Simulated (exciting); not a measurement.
Consider CdCl2, space group R-3m.

```xyz
3
Lattice="1.9250 1.1114 5.8200 -1.9250 1.1114 5.8200 0.0000 -2.2228 5.8200" Properties=species:S:1:pos:R:3 pbc="T T T"
Cd    0.0000    0.0000    0.0000
Cl    0.0000    0.0000   13.0950
Cl    0.0000    0.0000    4.3650
```

Absorber: atom 2, with nearest neighbours 3 Cd at 2.66 Å (site symmetry 3m). Method: exciting, all-electron LAPW+lo, LDA, exchange and screened direct term (singlet BSE), 3×3×3 shifted k points, 27 conduction bands, |G+q| up to 3 bohr⁻¹ (2.5 in the exchange term), full RPA screening with nempty = 53, Lorentzian half width 0.45 eV.

The database entry behind the starting cell has ideal inner coordinates that were not refined, so it need not match the best structure at ambient conditions.

Q: Predict the Cl L₂,₃ near-edge structure at this level.

Bound core exciton? Yes on this mesh: the first bright state (over 5 % of the brightest) lies at -0.83 eV from the Kohn–Sham onset and at -1.37 eV from the lowest bare transition of its own mesh. Maxima (height): 4.6 eV (0.53), 6.1 eV (0.59), 10.4 eV (1.00) and 14.9 eV (0.77).

Energy from the Kohn–Sham onset, core level to the lowest empty state found on the meshes used; Im ε in relative units:

```csv
E (eV),Im ε
-2.5,0.02
-2.0,0.03
-1.5,0.05
-1.0,0.09
-0.5,0.12
0.0,0.09
0.5,0.09
1.0,0.12
1.5,0.14
2.0,0.20
2.5,0.25
3.0,0.26
3.5,0.35
4.0,0.46
4.5,0.53
5.0,0.52
5.5,0.52
6.0,0.58
6.5,0.56
7.0,0.56
7.5,0.66
8.0,0.68
8.5,0.70
9.0,0.75
9.5,0.83
10.0,0.92
10.5,1.00
11.0,0.95
11.5,0.92
12.0,0.92
12.5,0.87
13.0,0.87
13.5,0.85
14.0,0.76
14.5,0.74
15.0,0.77
15.5,0.72
16.0,0.69
16.5,0.61
17.0,0.55
17.5,0.55
18.0,0.52
18.5,0.49
19.0,0.49
19.5,0.49
```

With 27 k points the binding energies are rough, and fine structure above the first lines is partly noise of the mesh. The kernel cutoff is low for a compact core orbital, so the effect of exchange is a lower bound. The zero comes from the unshifted 4×4×4 ground-state mesh; it is exact only where the band minimum lies on that mesh. The conduction states carry no spin here, so the exchange coupling to the spinor core hole is only partly held. The structure is a published determination, not relaxed.

Measured cost of this study's runs, whether or not they are used above (exciting, LDA, LAPW, CdCl2, 3 atoms), all on 2 MPI ranks of Arm Neoverse V1, shared host:

| run | k-mesh | empty bands | runs | wall time |
| --- | --- | --- | --- | --- |
| SCF | 4×4×4 | – | 2 | 24 to 26 s each |
| core-level BSE | 3×3×3 | 27 | 1 | 20 min |

Each time is that of one step. Some steps read the files of earlier runs, which need not all be listed here.

[Banner, clock and machine lines of the logs are left out without a mark of their own.]

[Logs are printed without paths, hosts, clocks, repeated set-up lines and the standing remarks that a program may print on its own settings, such as how far it seeks lower states.]

[Hosts, paths, dates, database ids (printed as entryN), source tags and the programs' standing remarks are cut or masked in the printed files.]
